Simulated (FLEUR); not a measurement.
# Magnetic state of GdTe from several starts, part 3 of 3

Does GdTe prefer parallel or opposed moments?

FLEUR MaX-R8.1; PBE with U = 6 eV on Gd f; all-electron FLAPW, Dirac cores, scalar-relativistic bands.

So far, largest spin moment in the muffin-tin sphere (μB): step 2 (start 1: ferro +) 7.17; step 3 (run 2 (antiferro q=(0,0,1/2) +-)) 7.24; step 4 (order 3, typed as antiferro q=(0,1/2,1/2) +-) 7.16.

### 5. Order 4, typed as no spin polarisation

A spinless run shows what the cell costs with no moments; under a U that can hold a penalty on part-filled orbitals beside the lost exchange.

The k list default-1 (kpts.xml, not shown) is a Γ-centred 6×6×6 mesh.

inp.xml

```
<?xml version="1.0" encoding="UTF-8" standalone="no"?>
<fleurInput fleurInputVersion="0.39">
   <comment>
      GdTe
   </comment>
   <calculationSetup>
      <cutoffs Kmax="3.6" Gmax="10.8" GmaxXC="10.8" numbands="0"/>
      <scfLoop itmax="120" minDistance="0.0001" maxIterBroyd="15" imix="Anderson" alpha="0.05" precondParam="0.0" spinf="2.0" sdNocoIR="T"/>
      <coreElectrons ctail="T" frcor="F" kcrel="0" coretail_lmax="0"/>
      <xcFunctional name="pbe" relativisticCorrections="F"/>
      <magnetism jspins="1"/>
      <soc l_soc="F" theta="0.0" phi="0.0" spav="F"/>
      <expertModes spex="0" secvar="F"/>
      <geometryOptimization l_f="F" forcealpha="1.0" forcemix="BFGS" epsdisp="0.00001" epsforce="0.00001"/>
      <ldaU l_linMix="F" mixParam="0.05" spinf="1.0"/>
   </calculationSetup>
   <cell>
      <bzIntegration valenceElectrons="34.0" mode="hist" fermiSmearingEnergy="0.00183747">
         <kPointListSelection listName="default-1"/>
         <xi:include xmlns:xi="http://www.w3.org/2001/XInclude" href="kpts.xml"> </xi:include>
      </bzIntegration>
      <xi:include xmlns:xi="http://www.w3.org/2001/XInclude" href="sym.xml"> </xi:include>
      <bulkLattice scale="1.0">
         <bravaisMatrix>
            <row-1>    0.0000000000000000     5.8825827481224611     5.8825827481224611</row-1>
            <row-2>    5.8825827481224611     0.0000000000000000     5.8825827481224611</row-2>
            <row-3>    5.8825827481224611     5.8825827481224611     0.0000000000000000</row-3>
         </bravaisMatrix>
      </bulkLattice>
   </cell>
   <atomSpecies>
      <species name="Gadolinium (Gd)" element="Gd" atomicNumber="64">
         <mtSphere radius="2.8" gridPoints="925" logIncrement="0.014"/>
         <atomicCutoffs lmax="10" lnonsphr="8"/>
         <electronConfig flipSpins="F">
            <coreConfig>(1s1/2) (2s1/2) (2p1/2) (2p3/2) (3s1/2) (3p1/2) (3p3/2) (4s1/2) (3d3/2) (3d5/2) (4p1/2) (4p3/2) (4d3/2) (4d5/2)</coreConfig>
            <valenceConfig>(5s1/2) (5p1/2) (5p3/2) (6s1/2) (4f5/2) (4f7/2) (5d3/2) (5d5/2)</valenceConfig>
            <stateOccupation state="(4f5/2)" spinUp="1.500000" spinDown="1.500000"/>
            <stateOccupation state="(4f7/2)" spinUp="2.000000" spinDown="2.000000"/>
            <stateOccupation state="(5d3/2)" spinUp="0.200000" spinDown="0.200000"/>
            <stateOccupation state="(5d5/2)" spinUp="0.300000" spinDown="0.300000"/>
         </electronConfig>
         <energyParameters s="6" p="6" d="5" f="4"/>
         <ldaU l="3" U="6.0" J="0.0" l_amf="F"/>
         <lo type="SCLO" l="0" n="5" eDeriv="0"/>
         <lo type="SCLO" l="1" n="5" eDeriv="0"/>
      </species>
      <species name="Tellurium (Te)" element="Te" atomicNumber="52">
         <mtSphere radius="2.8" gridPoints="925" logIncrement="0.014"/>
         <atomicCutoffs lmax="10" lnonsphr="8"/>
         <electronConfig flipSpins="F">
            <coreConfig>(1s1/2) (2s1/2) (2p1/2) (2p3/2) (3s1/2) (3p1/2) (3p3/2) (4s1/2) (3d3/2) (3d5/2) (4p1/2) (4p3/2)</coreConfig>
            <valenceConfig>(5s1/2) (4d3/2) (4d5/2) (5p1/2) (5p3/2)</valenceConfig>
            <stateOccupation state="(5p1/2)" spinUp="0.666667" spinDown="0.666667"/>
            <stateOccupation state="(5p3/2)" spinUp="1.333333" spinDown="1.333333"/>
         </electronConfig>
         <energyParameters s="5" p="5" d="5" f="4"/>
         <lo type="SCLO" l="2" n="4" eDeriv="0"/>
      </species>
   </atomSpecies>
   <atomGroups>
      <atomGroup species="Gadolinium (Gd)">
         <relPos label="                   1">.0000000000 .0000000000 .0000000000</relPos>
         <force calculate="T" relaxXYZ="TTT"/>
      </atomGroup>
      <atomGroup species="Tellurium (Te)">
         <relPos label="                   2">1.000/2.000 1.000/2.000 1.000/2.000</relPos>
         <force calculate="T" relaxXYZ="TTT"/>
      </atomGroup>
   </atomGroups>
   <output dos="F" band="F" slice="F">
      <bandDOS minEnergy="-.5*Htr" maxEnergy="0.5*Htr" sigma="0.015" storeEVData="T"/>
      <plotting iplot="0" polar="F">
         <plot TwoD="T" vec1="  1.0  0.0  0.0" vec2="  0.0  1.0  0.0" vec3="  0.0  0.0  1.0" zero="  0.0  0.0  0.0" file="plot"/>
      </plotting>
      <moessbauerParams electricFieldGradient="F" isomerShift="F" coreHyperfine="F" valenceHyperfine="F"/>
   </output>
</fleurInput>
```

crystal.txt

```
GdTe
&input film=F cartesian=F /
0.00000000000  3.11292873160  3.11292873160
3.11292873160  0.00000000000  3.11292873160
3.11292873160  3.11292873160  0.00000000000
1.8897261246
1.0 1.0 1.0

2
64 0.00000000000  0.00000000000  0.00000000000
52 0.50000000000  0.50000000000  0.50000000000

&kpt div1=6 div2=6 div3=6 gamma=T /
```

The run is started by

```bash
OMP_NUM_THREADS=1 inpgen -f crystal.txt > inpgen.log  # inp.xml is then edited as shown
OMP_NUM_THREADS=1 mpirun -n 4 fleur_MPI > fleur.log
```

The log of the run:

```text
[banner, memory and clock lines left out]
Welcome to FLEUR        (www.flapw.de)
      MaX-Release 8.1          (www.max-centre.eu)

 ========== k-point set info ==========
 Selected k-point list: default-1
 k-point list type: mesh
 6 x 6 x 6
 Number of k points: 16

 [... set-up left out ...]
 no density matrix found ... skipping LDA+U
 Reset of history
 Iteration:     1   Distance:      61.66549858 me/bohr^3
 Iteration:     2   Distance:      19.77582743 me/bohr^3
 Iteration:     3   Distance:      25.32951503 me/bohr^3
 Iteration:     4   Distance:      13.19573764 me/bohr^3
[...]
<sumOfEigenvalues value="   -11058.4976241418">
               <coreElectrons value="-11046.0333738547"/>
               <valenceElectrons value="-12.4642502872"/>
            </sumOfEigenvalues>
         [... left out ...]
            <freeEnergy value="-18077.2180772318"/>
            <extrapolationTo0K value="-18077.2178283003"/>
         </totalEnergy>
         [... left out ...]
         <ldaUDensityMatrixConvergence>
            <distance spin="1" distance="0.000001"/>
         </ldaUDensityMatrixConvergence>
         <densityConvergence units="me/bohr^3">
            <chargeDensity spin="1" distance="0.0000285148"/>
         </densityConvergence>
      </iteration>
```

It took 18 s on 4 MPI ranks of Arm Neoverse V1, shared host; peak memory 0.22 GiB; 71 s of CPU time.

Numbers from this step:

| Property | Result |
| --- | --- |
| free energy | -491906.1634 eV |
| program's band gap on this mesh (in a metal only a level spacing) | 0.1578 eV |
| final state | non-magnetic (no spin polarisation) |

It lies 9323 meV a seeded atom over the first start.

### 6. Energies of the orders

Free energies are divided by the number of seeded atoms, so that cells of unlike size compare. Wavevectors q in the names are fractions of the primitive cell's reciprocal vectors.

Orders:

```
                     start        final state  typed order kept  energy over the lowest (meV a seeded atom)  largest sphere moment (μB)  net moment (μB a primitive cell)  mesh matched  CPU time (s)
                   ferro +      ferromagnetic               yes                                        28.4                       7.172                             7.279           yes         62.51
  antiferro q=(0,0,1/2) +-  antiferromagnetic               yes                                           0                       7.236                                 0           yes         391.1
antiferro q=(0,1/2,1/2) +-  antiferromagnetic               yes                                       26.97                       7.156                                 0           yes         441.8
      no spin polarisation       non-magnetic                 -                                        9351                           0                                 0           yes         70.99
```

### 7. Outcome

| Item | Value |
| --- | --- |
| lowest state found | antiferromagnetic (typed antiferro q=(0,0,1/2) +-) |
| largest site spin moment | 7.24 μB |
| next finished state | antiferromagnetic, 27.0 meV a seeded atom higher |
| spinless run over the lowest (under a U no clean measure of the moments) | 9351 meV a seeded atom |

**Reading.** The lowest state found is antiferromagnetic, reached from the start antiferro q=(0,0,1/2) +-, with moments up to 7.24 μB. The next finished state costs 27 meV a seeded atom. Under a U a spinless run can be left with part-filled orbitals, which the U penalises, or fall into a low-spin state, so its energy is no clean measure of what the moments gain. This is the lowest of 4 finished starts, no proof of the ground state. The f shell is half filled, so the spin-only picture is fair.

[Logs and program files are shortened in this print: banners, set-up blocks, solver, clock and traceback lines can be left out without a mark of their own.]

[Logs are printed without paths, hosts, clocks, repeated set-up lines and the standing remarks that a program may print on its own settings, such as how far it seeks lower states.]

[Hosts, paths, dates, database ids (printed as entryN), source tags and the programs' standing remarks are cut or masked in the printed files.]

[Where a cell is said to come from a database of computed structures, the database is the Materials Project.]
